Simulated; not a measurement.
# Charge state −1 of Nb_Al in AlN (F-43m)

One charge state (−1) of a substitutional impurity in AlN (F-43m), run in a cell of 54 host atoms with 1 Al taken out and 1 Nb put in.

Main program and level: unnamed code; plane-wave PAW DFT, r2SCAN; relaxation and single points of a defect supercell at fixed charge in a uniform background.

**1. Set-up**

The cell holds 54 atoms: 26 Al, 27 N and 1 Nb. Its edges and angles: a = 9.269 Å, b = 9.269 Å, c = 9.269 Å, α = 60.0°, β = 60.0°, γ = 60.0°. It derives from AlN (space group F-43m). Nearest the centre at fractional (0.333, 0.667, 0.667): Nb35 at 0.00 Å, N34 at 1.89 Å, N30 at 1.89 Å, N18 at 1.89 Å, N36 at 1.89 Å, Al23 at 3.09 Å, Al31 at 3.09 Å, Al5 at 3.09 Å. The cell carries charge −1.

Coordinates:

```xyz
54
Lattice="0.0000 6.5542 6.5542 6.5542 0.0000 6.5542 6.5542 6.5542 0.0000" Properties=species:S:1:pos:R:3 pbc="T T T"
Al    0.0000    0.0000    0.0000
N     1.0924    1.0924    1.0924
Al    2.1847    2.1847    0.0000
N     3.2771    3.2771    1.0924
Al    4.3695    4.3695    0.0000
N     5.4618    5.4618    1.0924
Al    2.1847    0.0000    2.1847
N     3.2771    1.0924    3.2771
Al    4.3695    2.1847    2.1847
N     5.4618    3.2771    3.2771
Al    6.5542    4.3695    2.1847
N     7.6466    5.4618    3.2771
Al    4.3695    0.0000    4.3695
N     5.4618    1.0924    5.4618
Al    6.5542    2.1847    4.3695
N     7.6466    3.2771    5.4618
Al    8.7389    4.3695    4.3695
N     9.8313    5.4618    5.4618
Al    0.0000    2.1847    2.1847
N     1.0924    3.2771    3.2771
Al    2.1847    4.3695    2.1847
N     3.2771    5.4618    3.2771
Al    4.3695    6.5542    2.1847
N     5.4618    7.6466    3.2771
Al    2.1847    2.1847    4.3695
N     3.2771    3.2771    5.4618
Al    4.3695    4.3695    4.3695
N     5.4618    5.4618    5.4618
Al    6.5542    6.5542    4.3695
N     7.6466    7.6466    5.4618
Al    4.3695    2.1847    6.5542
N     5.4618    3.2771    7.6466
Al    6.5542    4.3695    6.5542
N     7.6466    5.4618    7.6466
Nb    8.7389    6.5542    6.5542
N     9.8313    7.6466    7.6466
Al    0.0000    4.3695    4.3695
N     1.0924    5.4618    5.4618
Al    2.1847    6.5542    4.3695
N     3.2771    7.6466    5.4618
Al    4.3695    8.7389    4.3695
N     5.4618    9.8313    5.4618
Al    2.1847    4.3695    6.5542
N     3.2771    5.4618    7.6466
Al    4.3695    6.5542    6.5542
N     5.4618    7.6466    7.6466
Al    6.5542    8.7389    6.5542
N     7.6466    9.8313    7.6466
Al    4.3695    4.3695    8.7389
N     5.4618    5.4618    9.8313
Al    6.5542    6.5542    8.7389
N     7.6466    7.6466    9.8313
Al    8.7389    8.7389    8.7389
N     9.8313    9.8313    9.8313
```

The host's dielectric constants go in as inputs: 4.64 for the electrons alone, 8.51 with the ions, computed on the host (DFPT, PBEsol, on the r2SCAN cell), and a cell off the functional's own equilibrium shifts the ionic part.

The cell's shortest repeat is 9.3 Å.

The run is spin-polarised, with the moment locked to 3 μB.

**2. Relaxing the atoms, r2SCAN**

Random displacements of about 0.05 Å break the site symmetry at the start, so that the relaxation can reach a distorted minimum if there is one. Forces are taken at one point at (¼, ¼, ¼). The cell holds 1 electron more than the neutral one, with a uniform background that keeps it neutral on the whole. The moment is locked at 3 μB to get this spin state; other moments, where tried, are runs of their own.

File qm1_M3.relax/input.yaml:

```yaml
crystal:
  lattice:
    - [0.0, 6.55418986, 6.55418986]
    - [6.55418986, 0.0, 6.55418986]
    - [6.55418986, 6.55418986, 0.0]
  atoms:
    - { symbol: Al, position: [0.0, 0.0, 0.0] }
    - { symbol: "N", position: [0.08333333, 0.08333333, 0.08333333] }
    - { symbol: Al, position: [0.0, 0.0, 0.33333333] }
    - { symbol: "N", position: [0.08333333, 0.08333333, 0.41666667] }
    - { symbol: Al, position: [0.0, 0.0, 0.66666667] }
    - { symbol: "N", position: [0.08333333, 0.08333333, 0.75] }
    - { symbol: Al, position: [0.0, 0.33333333, 0.0] }
    - { symbol: "N", position: [0.08333333, 0.41666667, 0.08333333] }
    - { symbol: Al, position: [0.0, 0.33333333, 0.33333333] }
    - { symbol: "N", position: [0.08333333, 0.41666667, 0.41666667] }
    - { symbol: Al, position: [0.0, 0.33333333, 0.66666667] }
    - { symbol: "N", position: [0.08333333, 0.41666667, 0.75] }
    - { symbol: Al, position: [0.0, 0.66666667, 0.0] }
    - { symbol: "N", position: [0.08333333, 0.75, 0.08333333] }
    - { symbol: Al, position: [0.0, 0.66666667, 0.33333333] }
    - { symbol: "N", position: [0.08333333, 0.75, 0.41666667] }
    - { symbol: Al, position: [0.0, 0.66666667, 0.66666667] }
    - { symbol: "N", position: [0.08333333, 0.75, 0.75] }
    - { symbol: Al, position: [0.33333333, 0.0, 0.0] }
    - { symbol: "N", position: [0.41666667, 0.08333333, 0.08333333] }
    - { symbol: Al, position: [0.33333333, 0.0, 0.33333333] }
    - { symbol: "N", position: [0.41666667, 0.08333333, 0.41666667] }
    - { symbol: Al, position: [0.33333333, 0.0, 0.66666667] }
    - { symbol: "N", position: [0.41666667, 0.08333333, 0.75] }
    - { symbol: Al, position: [0.33333333, 0.33333333, 0.0] }
    - { symbol: "N", position: [0.41666667, 0.41666667, 0.08333333] }
    - { symbol: Al, position: [0.33333333, 0.33333333, 0.33333333] }
    - { symbol: "N", position: [0.41666667, 0.41666667, 0.41666667] }
    - { symbol: Al, position: [0.33333333, 0.33333333, 0.66666667] }
    - { symbol: "N", position: [0.41666667, 0.41666667, 0.75] }
    - { symbol: Al, position: [0.33333333, 0.66666667, 0.0] }
    - { symbol: "N", position: [0.41666667, 0.75, 0.08333333] }
    - { symbol: Al, position: [0.33333333, 0.66666667, 0.33333333] }
    - { symbol: "N", position: [0.41666667, 0.75, 0.41666667] }
    - { symbol: Nb, position: [0.33333333, 0.66666667, 0.66666667], spin: 3.0 }
    - { symbol: "N", position: [0.41666667, 0.75, 0.75] }
    - { symbol: Al, position: [0.66666667, 0.0, 0.0] }
    - { symbol: "N", position: [0.75, 0.08333333, 0.08333333] }
    - { symbol: Al, position: [0.66666667, 0.0, 0.33333333] }
    - { symbol: "N", position: [0.75, 0.08333333, 0.41666667] }
    - { symbol: Al, position: [0.66666667, 0.0, 0.66666667] }
    - { symbol: "N", position: [0.75, 0.08333333, 0.75] }
    - { symbol: Al, position: [0.66666667, 0.33333333, 0.0] }
    - { symbol: "N", position: [0.75, 0.41666667, 0.08333333] }
    - { symbol: Al, position: [0.66666667, 0.33333333, 0.33333333] }
    - { symbol: "N", position: [0.75, 0.41666667, 0.41666667] }
    - { symbol: Al, position: [0.66666667, 0.33333333, 0.66666667] }
    - { symbol: "N", position: [0.75, 0.41666667, 0.75] }
    - { symbol: Al, position: [0.66666667, 0.66666667, 0.0] }
    - { symbol: "N", position: [0.75, 0.75, 0.08333333] }
    - { symbol: Al, position: [0.66666667, 0.66666667, 0.33333333] }
    - { symbol: "N", position: [0.75, 0.75, 0.41666667] }
    - { symbol: Al, position: [0.66666667, 0.66666667, 0.66666667] }
    - { symbol: "N", position: [0.75, 0.75, 0.75] }
  host:
    repeats: [3, 3, 3]
    atoms:
      - { symbol: Al, position: [0.0, 0.0, 0.0] }
      - { symbol: "N", position: [0.25, 0.25, 0.25] }
total_charge: -1
basis:
  ecutwfc: 500
  xc_grid: 2
hamiltonian:
  xc: r2scan
  pseudopotentials: { kind: paw, paw: { folder: soft_1 } }
kpoints:
  mp_grid: { grid: [1, 1, 1], shift: [0.25, 0.25, 0.25] }
magnetization:
  spin_polarized: true
  initial_magnetization: 3
  spin_locking: { lock_magnetization: hard }
scf:
  occupations: { method: fixed }
  max_iter: 80
output:
  forces: true
  charged_corrections:
    epsilon: 4.64
    static_epsilon: 8.51
    defect_position: [0.333333, 0.666667, 0.666667]
relax:
  f_tol: 0.02
  max_steps: 80
  random_displacement: { amplitude: 0.05, seed: 3540 }
checkpoint:
  write: "../qm1_M3.relax.run"
  compress: false
  write_wavefunctions: true
  write_every: 100000
```

Started as:

```bash
$ dft run input.yaml --threads 4 --pin off --max-ram 7536MiB --backend cpu --events-out ev --progress --plain --runs-dir out
```

Numbers of over 12 decimals in the logs are rounded to 6 here.

Log:

```text
[... repeated set-up lines and file paths are left out, and long positions are rounded to six places ...]
Warning: This run holds its total moment fixed (magnetization.spin_locking.lock_magnetization: hard) and mixes its density by anderson or broyden (scf.mixing.algorithm, typed or taken by auto). [...]
Engine: dft, aarch64-unknown-linux-gnu
Pseudopotentials: kind: paw
Pseudopotential: Al, paw, valence charge 3, recommended cutoff 500 eV (meta_gga), soft_1/Al.paw
Pseudopotential: N, paw, valence charge 5, recommended cutoff 500 eV (meta_gga), soft_1/N.paw
Pseudopotential: Nb, paw, valence charge 13, recommended cutoff 500 eV (meta_gga), soft_1/Nb.paw
Functional definition: r2SCAN
  parameter k0 = 0.174
  parameter k1 = 0.065
  parameter a1 = 4.9479
  exchange = r2scan_x(k0 = k0, k1 = k1, a1 = a1)
  correlation = r2scan_c
Crystal: 54 atoms, lattice volume = 563.102 Å³
Basis set: ecut = 500 eV, 14331 PW (Γ), exchange–correlation on 144×144×144 points (8 copies of the dense FFT grid, shifted against one another)
Bands: 169, of which v1, the nominal top of the filled ones, is band 114 counted from 1 (113 counted from 0)
Symmetry: 1 space group operations
k-points: 1
Non-local potential: Al, projectors of the file, l = 0: 2, l = 1: 2, l = 2: 1
Non-local potential: N, projectors of the file, l = 0: 2, l = 1: 2, l = 2: 1
Non-local potential: Nb, projectors of the file, l = 0: 3, l = 1: 2, l = 2: 2, l = 3: 1
PAW form: soft (Blöchl's): semilocal exchange-correlation on the pseudo side does not see the compensation charge
PAW frozen core: Al, regenerated for the run's functional (the file was generated under x = pbe(κ = 0.804, μ = 0.219515), c = pbe(β = 0.066725))
PAW frozen core: N, regenerated for the run's functional (the file was generated under x = pbe(κ = 0.804, μ = 0.219515), c = pbe(β = 0.066725))
PAW frozen core: Nb, regenerated for the run's functional (the file was generated under x = pbe(κ = 0.804, μ = 0.219515), c = pbe(β = 0.066725))
PAW one-centre angular grid: Al, 302 points (default); XC on 160 Gauss nodes
PAW one-centre angular grid: N, 302 points (default); XC on 160 Gauss nodes
PAW one-centre angular grid: Nb, 590 points (default); XC on 160 Gauss nodes
Initial density: superposition of atomic densities (chi_scale 0.1, normalization cell, long waves kept (reshape's long-wave potential 0.20 eV rms))
Starting moments: Σ|m| = 3 μB on 1 of 54 sites
Initial wavefunctions: pseudopotential atomic-orbital guess
Functional: x = r2scan, c = r2scan; τ floored in thin density (d = 2e-4 eV/Å³)
SCF iter   1: F=—  HF=-29095.607512 eV  |F-HF|=—  |Δ(HF+E_count)|=         —  Δρ=6.73e-2 (↑6.59e-2 ↓6.73e-2)  dr2=1.23e2  dr2_τ=3.71e0  dr2_m=1.05e0  M=3.000 μB ∫|m|=3.099 μB  β_m=1.20  ethr=3.10e-3  ⟨swp⟩=4.0  Hψ=1099  notcnv=0  defer=102
preconditioner: auto → Resta (q_TF=auto, 2.345 Å⁻¹)  ε∞=3.4  [insulator: Δε(μ)=0.266 eV  Ē_g=14.925 eV  n_scr=112 (ndim 8)  ℏωp=23.2 eV  f_vac=0.000  ε∞_Penn≈3.4]
spin=Collinear: Resta preconditioning applied to the charge; magnetization (m = ρ↑ − ρ↓) channel mixes plain (no charge-response kernel on spin).
SCF iter   2: F=—  HF=-29073.711921 eV  |F-HF|=—  |Δ(HF+E_count)|=    2.19e1  Δρ=3.48e-2 (↑3.44e-2 ↓3.48e-2)  dr2=3.47e1  dr2_τ=2.73e-1  dr2_m=1.70e-2  M=3.000 μB ∫|m|=3.132 μB  β_m=1.20  ethr=3.10e-3  ⟨swp⟩=3.0  Hψ=597  notcnv=0  defer=105  κ⁻¹=1.0e0(r=1)
SCF iter   3: F=—  HF=-29070.044510 eV  |F-HF|=—  |Δ(HF+E_count)|=    3.67e0  Δρ=1.80e-2 (↑1.80e-2 ↓1.74e-2)  dr2=4.37e0  dr2_τ=5.31e-2  dr2_m=5.41e-2  M=3.000 μB ∫|m|=3.161 μB  β_m=1.20  ethr=3.10e-3  ⟨swp⟩=3.0  Hψ=477  notcnv=0  defer=103  κ⁻¹=7.7e-2(r=2)
SCF iter   4: F=—  HF=-29070.514556 eV  |F-HF|=—  |Δ(HF+E_count)|=   4.70e-1  Δρ=1.25e-2 (↑1.24e-2 ↓1.25e-2)  dr2=1.92e0  dr2_τ=2.63e-2  dr2_m=2.74e-3  M=3.000 μB ∫|m|=3.190 μB  β_m=1.20  ethr=1.93e-3  ⟨swp⟩=2.0  Hψ=366  notcnv=0  defer=104  κ⁻¹=8.3e-3(r=3)
SCF iter   5: F=—  HF=-29070.728044 eV  |F-HF|=—  |Δ(HF+E_count)|=   2.13e-1  Δρ=5.76e-3 (↑5.76e-3 ↓3.42e-3)  dr2=7.36e-1  dr2_τ=1.07e-2  dr2_m=2.71e-2  M=3.000 μB ∫|m|=3.227 μB  β_m=1.20  ethr=8.46e-4  ⟨swp⟩=3.0  Hψ=416  notcnv=0  defer=106  κ⁻¹=1.8e-3(r=4)
SCF iter   6: F=—  HF=-29070.718549 eV  |F-HF|=—  |Δ(HF+E_count)|=   9.50e-3  Δρ=3.79e-3 (↑3.79e-3 ↓3.05e-3)  dr2=3.15e-1  dr2_τ=2.78e-3  dr2_m=4.98e-3  M=3.000 μB ∫|m|=3.197 μB  β_m=1.20  ethr=3.24e-4  ⟨swp⟩=2.0  Hψ=362  notcnv=0  defer=106  κ⁻¹=7.3e-4(r=5)
SCF iter   7: F=—  HF=-29070.722332 eV  |F-HF|=—  |Δ(HF+E_count)|=   3.78e-3  Δρ=7.53e-4 (↑7.53e-4 ↓6.82e-4)  dr2=6.45e-3  dr2_τ=1.70e-4  dr2_m=2.30e-4  M=3.000 μB ∫|m|=3.177 μB  β_m=1.20  ethr=1.39e-4  ⟨swp⟩=3.0  Hψ=410  notcnv=0  defer=107  κ⁻¹=4.0e-5(r=6)
SCF iter   8: F=—  HF=-29070.724385 eV  |F-HF|=—  |Δ(HF+E_count)|=   2.05e-3  Δρ=5.62e-4 (↑5.62e-4 ↓4.90e-4)  dr2=3.83e-3  dr2_τ=6.53e-5  dr2_m=1.05e-4  M=3.000 μB ∫|m|=3.174 μB  β_m=1.20  ethr=2.84e-6  ⟨swp⟩=2.0  Hψ=542  notcnv=0  defer=107  κ⁻¹=1.5e-5(r=7)
SCF iter   9: F=—  HF=-29070.725287 eV  |F-HF|=—  |Δ(HF+E_count)|=   9.02e-4  Δρ=2.29e-4 (↑2.29e-4 ↓2.22e-4)  dr2=7.22e-4  dr2_τ=1.03e-5  dr2_m=5.60e-6  M=3.000 μB ∫|m|=3.171 μB  β_m=1.20  ethr=1.69e-6  ⟨swp⟩=2.0  Hψ=472  notcnv=0  defer=107  κ⁻¹=4.5e-6(r=8)
[...]
relax step   8: F+E_penalty+E_count = -29073.61983270 eV  Δ(F+E_penalty+E_count) = -1.113e-3 eV  max|allowed force component| = 2.127e-2 eV/Å  Δτ_max = 0.0075 Å  (8 SCF iters, accepted)
[...]
relax step   9: F+E_penalty+E_count = -29073.61994901 eV  Δ(F+E_penalty+E_count) = -1.163e-4 eV  max|allowed force component| = 5.219e-3 eV/Å  Δτ_max = 0.0014 Å  (6 SCF iters, accepted)
NSCF: frozen V_eff on 1 k-points
the band table was solved once a step of the walk had ended and its energy, with any forces and stress, was formed, with the checks that follow a solve (1876 applications of the Hamiltonian). They found nothing against the state; [...]
iter 1 solved again at ethr=3.16e-11 eV; its pass at ethr=3.10e-3 eV (dr2=7.17e-8 eV) is discarded
SCF iter   1: F=—  HF=-29073.619949 eV  |F-HF|=—  |Δ(HF+E_count)|=         —  Δρ=2.14e-6 (↑2.14e-6 ↓1.95e-6)  dr2=7.17e-8  dr2_τ=1.06e-9  dr2_m=1.76e-9  M=3.000 μB ∫|m|=3.157 μB  β_m=1.20  ethr=3.16e-11  ⟨swp⟩=1.0  Hψ=944  notcnv=0
SCF iter   2: F=-29073.619949 eV  HF=-29073.619949 eV  |F-HF|=1.49e-8  |Δ(HF+E_count)|=   1.70e-8  Δρ=1.69e-6 (↑1.69e-6 ↓1.48e-6)  dr2=4.69e-8  dr2_τ=3.83e-10  dr2_m=2.49e-10  M=3.000 μB ∫|m|=3.157 μB  ethr=3.16e-11  ⟨swp⟩=3.0  Hψ=692  notcnv=0
SCF 10 converged in 2 iterations: F = -29073.619949 eV  dr2 = 4.69e-8
NSCF: frozen V_eff on 1 k-points
the band table was solved once a step of the walk had ended and its energy, with any forces and stress, was formed, with the checks that follow a solve (1324 applications of the Hamiltonian). They found nothing against the state; [...]
SCF converged after 2 iterations
Stability not checked: this state was not tested for a lower state beside it, because the mixer in use, unlike msr1, does not test its closes by its own steps (another_mixer; see scf.mixing.algorithm and scf.lower_state_search)
Magnetization: 3.0000 μB (115.0000 up, 112.0000 down)
Absolute magnetization: 3.1613 μB (∫|ρ↑−ρ↓|, with the PAW one-centre terms)
Spin contamination: 0.0123 ħ² per cell (⟨S²⟩ above its minimum at these occupations)
Per-site moments (μB) at R_I (Å): [(0.000410943, 0.779357), (0.00112142, 0.777887), (0.0015551, 0.769139), [... 51 left out ...]
Free energy (F): -29073.619949 eV
Harris-Foulkes:  -29073.619949 eV  (|F-HF|=1.49e-8)
Internal energy: -29073.619949 eV  (E = F + TS)
E sigma→0 (E₀):  -29073.619949 eV
Fermi energy:    10.587456 (↑ 10.587456, ↓ 7.088685) eV
--- Per-component energies (eV) ---
  E_band       = 201.892969
  E_kinetic    = 4645.804898
  E_local      = -6906.362416  (includes V_loc(G=0)·N_el)
  E_nonlocal   = 1268.019826
  E_hartree    = 2594.060248
  E_xc         = -2737.010965
  E_vxc        = -3391.032014  (∫ρ·V_xc dr)
  E_paw        = -18963.460132  (= ΣΔE_a)
  E_vpaw       = -785.961388  (= ΣTr[D̂ρ^β])
  E_aug_tail   = -0.000154  (compensation charges beyond the density's cutoff)
  E_vtau       = 183.302998  (kinetic-family band-sum trace: ∫τ·v_τ [+ j·A + Jᵃ·Aᵃ] dr)
  E_ewald      = -8972.117764
  E_core_change = -2.553490  (= ΣΔE_core)
  E_smearing   = -0.000000  (= −TS)
  E_closure    = 0.000000  (closes the sum)
  E_deformation_potential = -17.590299  (in the stress; not in F)
  Σ components = -29073.619949   (vs F -29073.619949, Δ=0.00e0)
--- Forces (eV/Å), atoms counted from 1 ---
  atom   1  Al    -0.00097415    -0.00028996     0.00167383
  atom   2  N     -0.00244605    -0.00020114    -0.00064889
  [... 2 atoms left out ...]
  atom   5  Al    -0.00190288     0.00141732    -0.00122779
  [... 7 atoms left out ...]
  atom  13  Al    -0.00321722    -0.00198343     0.00046537
  [... 4 atoms left out ...]
  atom  18  N      0.00017168     0.00095912    -0.00237422
  [... 4 atoms left out ...]
  atom  23  Al     0.00167167     0.00090664     0.00077830
  [... 6 atoms left out ...]
  atom  30  N     -0.00108984     0.00074216    -0.00098073
  atom  31  Al    -0.00081260     0.00036874     0.00086401
  [... 2 atoms left out ...]
  atom  34  N     -0.00149051     0.00072181     0.00076760
  atom  35  Nb     0.00218076     0.00504343     0.00192515
  atom  36  N     -0.00180931     0.00087205    -0.00179120
  [... 16 atoms left out ...]
  atom  53  Al     0.00005039    -0.00021158    -0.00064753
  [... 1 atom left out ...]
  max |Σ_I F_I| component: 1.48e-2 eV/Å
--- Charged-cell corrections in eV (Makov–Payne, q = -1.000 e, ε = 8.510) ---
  F (periodic)     = -29073.619949  (uncorrected; the corrections below are reported, never added to it)
  E_corr1          = +0.295917  (monopole, q²α_M/2εL)
  F Makov-Payne    = -29073.324032  (F + E_corr1; no measured alignment; for a localised charge, not one spread in a band: unchecked)
  no potential alignment in this run, which stands beside a crystal: run the host's input off dft write-host-input, and read the two finished runs by dft place-levels (neither reads a slab, a wire or a sheet, whose cell leaves a vacuum)
--- Band table (eV) ---
  k-point 0 ↑: bands = ["-46.6181", "-22.3730", "-22.3729", "-22.2168", [... 161 left out ...] "18.4532", "18.5225", "18.5226", "18.8791"]
  k-point 0 ↓: bands = ["-45.4241", "-21.2469", "-21.2468", "-20.2819", [... 161 left out ...] "18.6101", "18.6102", "18.6760", "18.9830"]
--- Relaxed structure (9 steps of the walk, 8 accepted, 0 SCFs on fresh bases) ---
  F+E_penalty+E_count = -29073.61994901 eV   max|allowed force component| = 5.219e-3 eV/Å
  atoms:
    - { symbol: Al, position: [4.224405717498164e-6, 0.000296, 0.000691] }
    - { symbol: N, position: [0.082892, 0.084255, 0.084630] }
    [... 2 atoms left out ...]
    - { symbol: Al, position: [-0.004480, 0.005191, 0.669310] }
    [... 7 atoms left out ...]
    - { symbol: Al, position: [-0.004479, 0.668943, 0.005544] }
    [... 4 atoms left out ...]
    - { symbol: N, position: [0.054586, 0.763342, 0.763677] }
    [... 4 atoms left out ...]
    - { symbol: Al, position: [0.334016, -0.001247, 0.668600] }
    [... 6 atoms left out ...]
    - { symbol: N, position: [0.429115, 0.388801, 0.763688] }
    - { symbol: Al, position: [0.334011, 0.668234, -0.000877] }
    [... 2 atoms left out ...]
    - { symbol: N, position: [0.429121, 0.763344, 0.389116] }
    - { symbol: Nb, position: [0.320785, 0.655007, 0.655318] }
    - { symbol: N, position: [0.421859, 0.756091, 0.756446] }
    [... 16 atoms left out ...]
    - { symbol: Al, position: [0.664538, 0.668235, 0.668601] }
    [... 1 atom left out ...]
```

Wall time 3 min (4 threads of Arm Neoverse V1, shared host); peak memory 1.9 GiB.

Step by step:

| step | energy less that of the first step (eV) | largest force component (eV/Å) |
| --- | --- | --- |
| 1 | 0.0000 | 2.9580 |
| 2 | -1.9596 | 1.4563 |
| 3 | -2.7240 | 0.7311 |
| 4 | -2.8582 | 0.3578 |
| 5 | -2.6099 | 0.9066 |
| 6 | -2.8832 | 0.2737 |
| 7 | -2.8930 | 0.0591 |
| 8 | -2.8942 | 0.0213 |
| 9 | -2.8943 | 0.0052 |

Relaxation step 5 was tried and not accepted.

The atoms that moved most (Å, from the sites as typed, ahead of the random displacement, the mean shift of all atoms taken out):

| atom | dx | dy | dz | length |
| --- | --- | --- | --- | --- |
| Nb35 | -0.159 | -0.159 | -0.158 | 0.275 |
| N34 | -0.101 | -0.101 | 0.169 | 0.222 |
| N18 | 0.169 | -0.101 | -0.101 | 0.221 |
| N30 | -0.101 | 0.169 | -0.101 | 0.221 |
| N36 | 0.074 | 0.074 | 0.074 | 0.129 |
| Al51 | -0.014 | 0.005 | 0.044 | 0.046 |
| Al47 | -0.014 | 0.044 | 0.005 | 0.046 |
| Al21 | 0.005 | -0.014 | 0.044 | 0.046 |

The largest force component ends at 0.0052 eV/Å, within the tolerance of 0.02 eV/Å. The energy fell by 2.89 eV, counted from the randomly displaced start.

Neighbours of Nb35 at the end:

| atom | distance (Å) |
| --- | --- |
| N34 | 2.039 |
| N18 | 2.039 |
| N30 | 2.039 |
| N36 | 2.295 |
| Al17 | 2.843 |
| Al33 | 2.843 |
| Al29 | 2.844 |
| Al21 | 3.144 |
| Al5 | 3.144 |
| Al51 | 3.144 |
| Al13 | 3.144 |
| Al47 | 3.144 |
| Al25 | 3.145 |

(Part 1 of 2 ends here.)

[Logs are printed without paths, hosts, clocks, repeated set-up lines and the standing remarks that a program may print on its own settings, such as how far it seeks lower states.]

[Hosts, paths, dates, database ids (printed as entryN), source tags and the programs' standing remarks are cut or masked in the printed files.]

[A defect's name tells the site on which it was built; relaxed atoms can leave that site.]

[For some hosts the program warned that the k-mesh of the response run may be too coarse for force constants and the static dielectric constant; such warnings are not shown here.]
